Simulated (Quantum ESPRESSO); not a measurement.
## NdH2: spin-resolved density of states

Aim: the densities of states of NdH2 in the lowest state of several starts.

Calculated with Quantum ESPRESSO 7.5; PBE with U = 7.5 eV on Nd f (atomic projectors); plane waves with SSSP 1.3 efficiency PBE potentials, no spin-orbit coupling.

## Step 1: The structure

The structure is cubic, space group Fm-3m (No. 225). Conventional cell: a = 5.470 Å, b = 5.470 Å, c = 5.470 Å, α = 90.00°, β = 90.00°, γ = 90.00°. Nearest to Nd lie 8 H at 2.37 Å. Nearest to H lie 4 Nd at 2.37 Å. Farther neighbours are not listed.

The cell comes from the Crystallography Open Database.

## Step 2: The magnetic state

This state came out lowest in a comparison of starts that is told elsewhere.

pw.in

```
&CONTROL
  calculation = 'scf'
  prefix = 'pwscf'
  outdir = './tmp'
  pseudo_dir = './pseudo'
  disk_io = 'low'
/
&SYSTEM
  ibrav = 0
  celldm(1) = 8
  nat = 3
  ntyp = 2
  ecutwfc = 60
  ecutrho = 480
  nbnd = 20
  occupations = 'smearing'
  smearing = 'fd'
  degauss = 0.00999582
  nspin = 2
  starting_magnetization(1) = 0.2143
  starting_magnetization(2) = 0
/
&ELECTRONS
  conv_thr = 6d-09
  electron_maxstep = 150
  mixing_beta = 0.3
/
ATOMIC_SPECIES
Nd    144.2420 Nd.paw.z_14.atompaw.wentzcovitch.v1.2.upf
H       1.0080 H.pbe-rrkjus_psl.1.0.0.UPF
CELL_PARAMETERS alat
   0.0000000000000    0.6460501188564    0.6460501188564
   0.6460501188564    0.0000000000000    0.6460501188564
   0.6460501188564    0.6460501188564    0.0000000000000
ATOMIC_POSITIONS crystal
Nd      0.0000000000    0.0000000000    0.0000000000
H       0.2500000000    0.2500000000    0.2500000000
H       0.7500000000    0.7500000000    0.7500000000
K_POINTS automatic
8 8 8 0 0 0
HUBBARD {atomic}
U Nd-4f 7.5000
```

The run is started by

```bash
OMP_NUM_THREADS=1 mpirun -n 2 pw.x -nk 2 -in pw.in > pw.out
```

The log of the run:

```text
Program PWSCF v.7.5 starts

     file Nd.paw.z_14.atompaw.wentzcovitch.v1.2.upf: wavefunction(s)  6S 0P 5D 0D 0F renormalized
     Message from routine setup:
     using ibrav=0 with symmetry is DISCOURAGED, use correct ibrav instead

     K-points division:     npool     =       2
     Subspace diagonalization in iterative solution of the eigenvalue problem:

     bravais-lattice index     =            0
     lattice parameter (alat)  =       8.0000  a.u.
     unit-cell volume          =     276.1205 (a.u.)^3
     number of atoms/cell      =            3
     number of atomic types    =            2
     number of electrons       =        16.00
     number of Kohn-Sham states=           20
     kinetic-energy cutoff     =      60.0000  Ry
     charge density cutoff     =     480.0000  Ry
     scf convergence threshold =      6.0E-09
     mixing beta               =       0.3000
     number of iterations used =            8  plain     mixing
     Exchange-correlation= PBE
                           (   1   4   3   4   0   0   0)
     Hubbard projectors: atomic
     Hubbard parameters of DFT+U (Dudarev formulation) in eV:
     U(Nd-4f) =  7.5000

     Internal variables: lda_plus_u =T, lda_plus_u_kind = 0

     Internal variables: orbital_resolved =F, hub_pot_fix =F, apply_U = F

     celldm(1)=   8.000000  celldm(2)=   0.000000  celldm(3)=   0.000000
     celldm(4)=   0.000000  celldm(5)=   0.000000  celldm(6)=   0.000000

     crystal axes: (cart. coord. in units of alat)
               a(1) = (   0.000000   0.646050   0.646050 )
               a(2) = (   0.646050   0.000000   0.646050 )
               a(3) = (   0.646050   0.646050   0.000000 )

     reciprocal axes: (cart. coord. in units 2 pi/alat)
               b(1) = ( -0.773934  0.773934  0.773934 )
               b(2) = (  0.773934 -0.773934  0.773934 )
               b(3) = (  0.773934  0.773934 -0.773934 )

     PseudoPot. # 1 for Nd read from file:
     Nd.paw.z_14.atompaw.wentzcovitch.v1.2.upf
     Pseudo is Projector augmented-wave + core cor, Zval = 14.0

     PseudoPot. # 2 for H  read from file:
     H.pbe-rrkjus_psl.1.0.0.UPF
     Pseudo is Ultrasoft, Zval =  1.0

     atomic species   valence    mass     pseudopotential
     Nd               14.00   144.24200     Nd( 1.00)
     H                 1.00     1.00800     H ( 1.00)

     Starting magnetic structure
     atomic species   magnetization
     Nd              0.214
     H               0.000

     48 Sym. Ops., with inversion, found

   Cartesian axes

     site n.     atom                  positions (alat units)
         1        Nd     tau(   1) = (   0.0000000   0.0000000   0.0000000  )
         2        H      tau(   2) = (   0.3230251   0.3230251   0.3230251  )
         3        H      tau(   3) = (   0.9690752   0.9690752   0.9690752  )

     number of k points=    29  Fermi-Dirac smearing, width (Ry)=  0.0100
                       cart. coord. in units 2pi/alat
        k(    1) = (   0.0000000   0.0000000   0.0000000), wk =   0.0019531
        k(    2) = (   0.0967417   0.0967417  -0.0967417), wk =   0.0156250
        k(    3) = (   0.1934834   0.1934834  -0.1934834), wk =   0.0156250
        k(    4) = (   0.2902252   0.2902252  -0.2902252), wk =   0.0156250
        k(    5) = (  -0.3869669  -0.3869669   0.3869669), wk =   0.0078125
        [... 24 further k-points ...]

     Dense  grid:    49061 G-vectors     FFT dimensions: (  54,  54,  54)

     Smooth grid:    17261 G-vectors     FFT dimensions: (  40,  40,  40)

     Generating pointlists ...
     new r_m :   0.2308 (alat units)  1.8463 (a.u.) for type    1
     new r_m :   0.2308 (alat units)  1.8463 (a.u.) for type    2

     Initial potential from superposition of free atoms

     starting charge      15.9938, renormalised to      16.0000

     STARTING HUBBARD OCCUPATIONS:

     =================== HUBBARD OCCUPATIONS ===================
     ------------------------ ATOM    1 ------------------------
     Tr[ns(  1)] (up, down, total) =   3.00000  0.00000  3.00000
     Atomic magnetic moment for atom   1 =   3.00000
     [... lines left out ...]
     Number of occupied Hubbard levels =    3.0000

     Atomic wfc used for Hubbard projectors are NOT orthogonalized

     Starting wfcs are   34 randomized atomic wfcs
     Checking if some PAW data can be deallocated...

     Self-consistent Calculation

     iteration #  1     ecut=    60.00 Ry     beta= 0.30
     Davidson diagonalization with overlap
     ethr =  1.00E-02,  avg # of iterations =  5.4

     =================== HUBBARD OCCUPATIONS ===================
     ------------------------ ATOM    1 ------------------------
     Tr[ns(  1)] (up, down, total) =   3.32271  0.02545  3.34817
     Atomic magnetic moment for atom   1 =   3.29726
     [... lines left out ...]
     Number of occupied Hubbard levels =    3.3482

     total energy              =    -539.33946752 Ry
     estimated scf accuracy    <       0.21555874 Ry

     total magnetization       =     3.64 Bohr mag/cell
     absolute magnetization    =     3.70 Bohr mag/cell

     iteration #  2     ecut=    60.00 Ry     beta= 0.30
     Davidson diagonalization with overlap
     ethr =  1.35E-03,  avg # of iterations =  1.2

     total energy              =    -539.44962059 Ry
     estimated scf accuracy    <       0.36616836 Ry

     total magnetization       =     3.84 Bohr mag/cell
     absolute magnetization    =     3.90 Bohr mag/cell

     [... further iterations left out ...]

     iteration # 15     ecut=    60.00 Ry     beta= 0.30
     Davidson diagonalization with overlap
     ethr =  4.48E-09,  avg # of iterations =  2.1

     total energy              =    -539.80477295 Ry
     estimated scf accuracy    <       0.00000002 Ry

     total magnetization       =     3.17 Bohr mag/cell
     absolute magnetization    =     3.22 Bohr mag/cell

     iteration # 16     ecut=    60.00 Ry     beta= 0.30
     Davidson diagonalization with overlap
     ethr =  1.19E-10,  avg # of iterations =  2.3

     Magnetic moment per site  (integrated on atomic sphere of radius R)
     atom   1 (R=0.231)  charge=  9.5538  magn=  2.9068
     atom   2 (R=0.231)  charge=  1.4267  magn= -0.0021
     atom   3 (R=0.231)  charge=  1.4267  magn= -0.0021

     End of self-consistent calculation

     =================== HUBBARD OCCUPATIONS ===================
     ------------------------ ATOM    1 ------------------------
     Tr[ns(  1)] (up, down, total) =   3.03654  0.03170  3.06824
     Atomic magnetic moment for atom   1 =   3.00484
     [... lines left out ...]
     Number of occupied Hubbard levels =    3.0682

     [... lines left out ...]
     the Fermi energy is    10.2451 ev

!    total energy              =    -539.80477295 Ry
     estimated scf accuracy    <          6.5E-10 Ry
     smearing contrib. (-TS)   =      -0.00350166 Ry
     internal energy E=F+TS    =    -539.80127129 Ry

     The total energy is F=E-TS. E is the sum of the following terms:
     one-electron contribution =     -26.82207064 Ry
     hartree contribution      =      24.59415730 Ry
     xc contribution           =     -15.50004853 Ry
     ewald contribution        =     -92.37775666 Ry
     Hubbard energy            =       0.01904055 Ry
     one-center paw contrib.   =    -429.71459330 Ry

     total magnetization       =     3.17 Bohr mag/cell
     absolute magnetization    =     3.22 Bohr mag/cell

     convergence has been achieved in  16 iterations

=------------------------------------------------------------------------------=
   JOB DONE.
=------------------------------------------------------------------------------=
```

Wall time 79 s (2 MPI ranks of Arm Neoverse V1, shared host); peak memory 0.67 GiB.

Spin moment in the atom's sphere by atom:

| atom | spin moment in the atom's sphere (μB) |
| --- | --- |
| Nd1 | 2.91 |
| H2 | 0.00 |
| H3 | 0.00 |

Numbers from this step:

```
smearing term TS       : 0.04764 eV
magnetization          : 3.168 μB
absolute magnetization : 3.217 μB
final state            : ferromagnetic
```

## Step 3: Post-processing

projwfc.in

```
&PROJWFC
  prefix = 'pwscf'
  outdir = './tmp'
  filpdos = 'pdos'
  ngauss = 0
  degauss = 0.01
  DeltaE = 0.05
  Emin = 1.25
  Emax = 15.25
/
```

The run is started by

```bash
OMP_NUM_THREADS=1 mpirun -n 2 projwfc.x -nk 2 -in projwfc.in > projwfc.out
```

The log of the run:

```text
[banner, memory and clock lines left out]
Program PROJWFC v.7.5 starts

     [... lines left out ...]
     file Nd.paw.z_14.atompaw.wentzcovitch.v1.2.upf: wavefunction(s)  6S 0P 5D 0D 0F renormalized

     IMPORTANT: XC functional enforced from input :
     Exchange-correlation= PBE
                           (   1   4   3   4   0   0   0)
     Any further DFT definition will be discarded
     Please, verify this is what you really want

     G-vector sticks info

     Gaussian broadening (read from input): ngauss,degauss=   0    0.010000

     Calling projwave ....

  Problem Sizes
  natomwfc =           34
  nbnd     =           20
  nkstot   =           58
  npwx     =         2200
  nkb      =           36

     Atomic states used for projection
     (read from pseudopotential files):

     state #   1: atom   1 (Nd ), wfc  1 (l=0 m= 1)
     state #   2: atom   1 (Nd ), wfc  2 (l=0 m= 1)
     state #   3: atom   1 (Nd ), wfc  3 (l=1 m= 1)
     state #   4: atom   1 (Nd ), wfc  3 (l=1 m= 2)
     state #   5: atom   1 (Nd ), wfc  3 (l=1 m= 3)
     state #   6: atom   1 (Nd ), wfc  4 (l=1 m= 1)
     state #   7: atom   1 (Nd ), wfc  4 (l=1 m= 2)
     state #   8: atom   1 (Nd ), wfc  4 (l=1 m= 3)
     state #   9: atom   1 (Nd ), wfc  5 (l=2 m= 1)
     state #  10: atom   1 (Nd ), wfc  5 (l=2 m= 2)
     state #  11: atom   1 (Nd ), wfc  5 (l=2 m= 3)
     state #  12: atom   1 (Nd ), wfc  5 (l=2 m= 4)
     state #  13: atom   1 (Nd ), wfc  5 (l=2 m= 5)
     state #  14: atom   1 (Nd ), wfc  6 (l=2 m= 1)
     state #  15: atom   1 (Nd ), wfc  6 (l=2 m= 2)
     state #  16: atom   1 (Nd ), wfc  6 (l=2 m= 3)
     state #  17: atom   1 (Nd ), wfc  6 (l=2 m= 4)
     state #  18: atom   1 (Nd ), wfc  6 (l=2 m= 5)
     state #  19: atom   1 (Nd ), wfc  7 (l=3 m= 1)
     state #  20: atom   1 (Nd ), wfc  7 (l=3 m= 2)
     state #  21: atom   1 (Nd ), wfc  7 (l=3 m= 3)
     state #  22: atom   1 (Nd ), wfc  7 (l=3 m= 4)
     state #  23: atom   1 (Nd ), wfc  7 (l=3 m= 5)
     state #  24: atom   1 (Nd ), wfc  7 (l=3 m= 6)
     state #  25: atom   1 (Nd ), wfc  7 (l=3 m= 7)
     state #  26: atom   1 (Nd ), wfc  8 (l=3 m= 1)
     state #  27: atom   1 (Nd ), wfc  8 (l=3 m= 2)
     state #  28: atom   1 (Nd ), wfc  8 (l=3 m= 3)
     state #  29: atom   1 (Nd ), wfc  8 (l=3 m= 4)
     state #  30: atom   1 (Nd ), wfc  8 (l=3 m= 5)
     state #  31: atom   1 (Nd ), wfc  8 (l=3 m= 6)
     state #  32: atom   1 (Nd ), wfc  8 (l=3 m= 7)
     state #  33: atom   2 (H  ), wfc  1 (l=0 m= 1)
     state #  34: atom   3 (H  ), wfc  1 (l=0 m= 1)

 [... projections of the bands left out ...]

Lowdin Charges:

     Atom #   1: total charge =  13.6927, s =  2.2740, p =  5.9341, d =  2.2738, f =  3.2108
                 spin up      =   8.4463, s =  1.1416,
                 spin up      =   8.4463, p =  2.9703, pz=  0.9901, px=  0.9901, py=  0.9901,
                 spin up      =   8.4463, d =  1.2283, dz2=  0.2704, dxz=  0.2292, dyz=  0.2292, dx2-y2=  0.2704, dxy=  0.2292,
                 spin up      =   8.4463, f =  3.1061, fz3=  0.0179, fxz2=  0.6365, fyz2=  0.6365, fzx2-zy2=  1.0076, fxyz=  0.0295, fx3-3xy2=  0.3891, f3yx2-y3=  0.3891,
                 spin down    =   5.2464, s =  1.1324,
                 spin down    =   5.2464, p =  2.9638, pz=  0.9879, px=  0.9879, py=  0.9879,
                 spin down    =   5.2464, d =  1.0455, dz2=  0.2023, dxz=  0.2137, dyz=  0.2137, dx2-y2=  0.2023, dxy=  0.2137,
                 spin down    =   5.2464, f =  0.1047, fz3=  0.0158, fxz2=  0.0117, fyz2=  0.0117, fzx2-zy2=  0.0093, fxyz=  0.0294, fx3-3xy2=  0.0133, f3yx2-y3=  0.0133,
                 polarization =   3.1999, s =  0.0092, p =  0.0065, d =  0.1828, f =  3.0014
     Atom #   2: total charge =   1.1469, s =  1.1469, p =  0.0000, d =  0.0000, f =  0.0000
                 spin up      =   0.5649, s =  0.5649,
                 spin up      =   0.5649, p =  0.0000, pz=  0.0000, px=  0.0000, py=  0.0000,
                 spin up      =   0.5649, d =  0.0000, dz2=  0.0000, dxz=  0.0000, dyz=  0.0000, dx2-y2=  0.0000, dxy=  0.0000,
                 spin up      =   0.5649, f =  0.0000, fz3=  0.0000, fxz2=  0.0000, fyz2=  0.0000, fzx2-zy2=  0.0000, fxyz=  0.0000, fx3-3xy2=  0.0000, f3yx2-y3=  0.0000,
                 spin down    =   0.5820, s =  0.5820,
                 spin down    =   0.5820, p =  0.0000, pz=  0.0000, px=  0.0000, py=  0.0000,
                 spin down    =   0.5820, d =  0.0000, dz2=  0.0000, dxz=  0.0000, dyz=  0.0000, dx2-y2=  0.0000, dxy=  0.0000,
                 spin down    =   0.5820, f =  0.0000, fz3=  0.0000, fxz2=  0.0000, fyz2=  0.0000, fzx2-zy2=  0.0000, fxyz=  0.0000, fx3-3xy2=  0.0000, f3yx2-y3=  0.0000,
                 polarization =  -0.0171, s = -0.0171, p =  0.0000, d =  0.0000, f =  0.0000
     Atom #   3: total charge =   1.1469, s =  1.1469, p =  0.0000, d =  0.0000, f =  0.0000
                 spin up      =   0.5649, s =  0.5649,
                 spin up      =   0.5649, p =  0.0000, pz=  0.0000, px=  0.0000, py=  0.0000,
                 spin up      =   0.5649, d =  0.0000, dz2=  0.0000, dxz=  0.0000, dyz=  0.0000, dx2-y2=  0.0000, dxy=  0.0000,
                 spin up      =   0.5649, f =  0.0000, fz3=  0.0000, fxz2=  0.0000, fyz2=  0.0000, fzx2-zy2=  0.0000, fxyz=  0.0000, fx3-3xy2=  0.0000, f3yx2-y3=  0.0000,
                 spin down    =   0.5820, s =  0.5820,
                 spin down    =   0.5820, p =  0.0000, pz=  0.0000, px=  0.0000, py=  0.0000,
                 spin down    =   0.5820, d =  0.0000, dz2=  0.0000, dxz=  0.0000, dyz=  0.0000, dx2-y2=  0.0000, dxy=  0.0000,
                 spin down    =   0.5820, f =  0.0000, fz3=  0.0000, fxz2=  0.0000, fyz2=  0.0000, fzx2-zy2=  0.0000, fxyz=  0.0000, fx3-3xy2=  0.0000, f3yx2-y3=  0.0000,
                 polarization =  -0.0171, s = -0.0171, p =  0.0000, d =  0.0000, f =  0.0000
     Spilling Parameter:   0.0008
```

It took 3.9 s on 2 MPI ranks; peak memory 0.27 GiB; 7.8 s of CPU time.

The density of states has structure finer than the step of the table below, so its rows give means over 0.5 eV, whole bins alone (the curve runs from -9.00 to 5.05 eV). Peaks (eV: height): up -6.30: 11.2, -4.80: 1.43, 2.10: 11.2; down 3.55: 12.5, 4.55: 6.27; Nd1 f up -6.30: 11, 2.10: 10.2; Nd1 f down 3.55: 11.9, 4.55: 5.58.

Gaussian broadening of 0.136 eV on the SCF mesh. Table of density of states by energy, zero at the Fermi level; means over each step; values in states/eV/cell:

| energy (eV) | up | down | Nd1 f up | Nd1 f down |
| --- | --- | --- | --- | --- |
| -7.5 | 3.8e-4 | 0 | 0 | 0 |
| -7.0 | 0.0298 | 0.00586 | 3.2e-5 | 0 |
| -6.5 | 3.73 | 0.0556 | 3.64 | 0 |
| -6.0 | 2.48 | 0.142 | 2.32 | 1.9e-4 |
| -5.5 | 0.458 | 0.279 | 0.00609 | 5.5e-4 |
| -5.0 | 0.645 | 0.488 | 0.00580 | 0.00123 |
| -4.5 | 0.672 | 0.915 | 0.00494 | 0.00383 |
| -4.0 | 0.835 | 0.640 | 0.0115 | 0.00710 |
| -3.5 | 0.883 | 0.993 | 0.0179 | 0.0166 |
| -3.0 | 0.212 | 0.414 | 0.00676 | 0.0107 |
| -2.5 | 0.0503 | 0.0566 | 0.00419 | 0.00374 |
| -2.0 | 0.0184 | 0.00976 | 3.8e-4 | 7.1e-4 |
| -1.5 | 0.156 | 0.0451 | 0.00155 | 7.1e-4 |
| -1.0 | 0.382 | 0.162 | 0.00365 | 7.6e-4 |
| -0.5 | 0.433 | 0.420 | 0.00760 | 0.00331 |
| 0.0 | 0.321 | 0.463 | 0.00854 | 0.00659 |
| 0.5 | 0.408 | 0.287 | 0.0172 | 0.00544 |
| 1.0 | 0.639 | 0.368 | 0.0138 | 0.00888 |
| 1.5 | 0.538 | 0.693 | 0.0635 | 0.0104 |
| 2.0 | 6.29 | 0.531 | 5.38 | 0.0235 |
| 2.5 | 2.94 | 1.01 | 2.33 | 0.0923 |
| 3.0 | 0.587 | 1.08 | 0.0257 | 0.594 |
| 3.5 | 0.766 | 7.73 | 0.0231 | 7.07 |
| 4.0 | 0.790 | 2.65 | 0.0111 | 2.05 |
| 4.5 | 0.939 | 4.00 | 0.0186 | 3.47 |

## Step 4: What came out

```yaml
state: ferromagnetic
largest_moment_in_a_sphere: 2.91 μB
```

Distinct peaks of the density of states (up) stand at -6.30, -4.80 and 2.10 eV; the one at -6.30 eV is strongest. These are Kohn–Sham states without spin–orbit coupling, on the mesh of the self-consistent run. Open 4f shells have many stationary orbital fillings, so the state need not be the lowest, and spin-only moments miss the orbital part. Energies are free energies at an electronic temperature of 1580 K, which lowers moments and differences where the moments are itinerant.

[Logs and program files are shortened in this print: banners, set-up blocks, solver, clock and traceback lines can be left out without a mark of their own.]

[Logs are printed without paths, hosts, clocks, repeated set-up lines and the standing remarks that a program may print on its own settings, such as how far it seeks lower states.]

[Hosts, paths, dates, database ids (printed as entryN), source tags and the programs' standing remarks are cut or masked in the printed files.]

[Where a cell is said to come from a database of computed structures, the database is the Materials Project.]
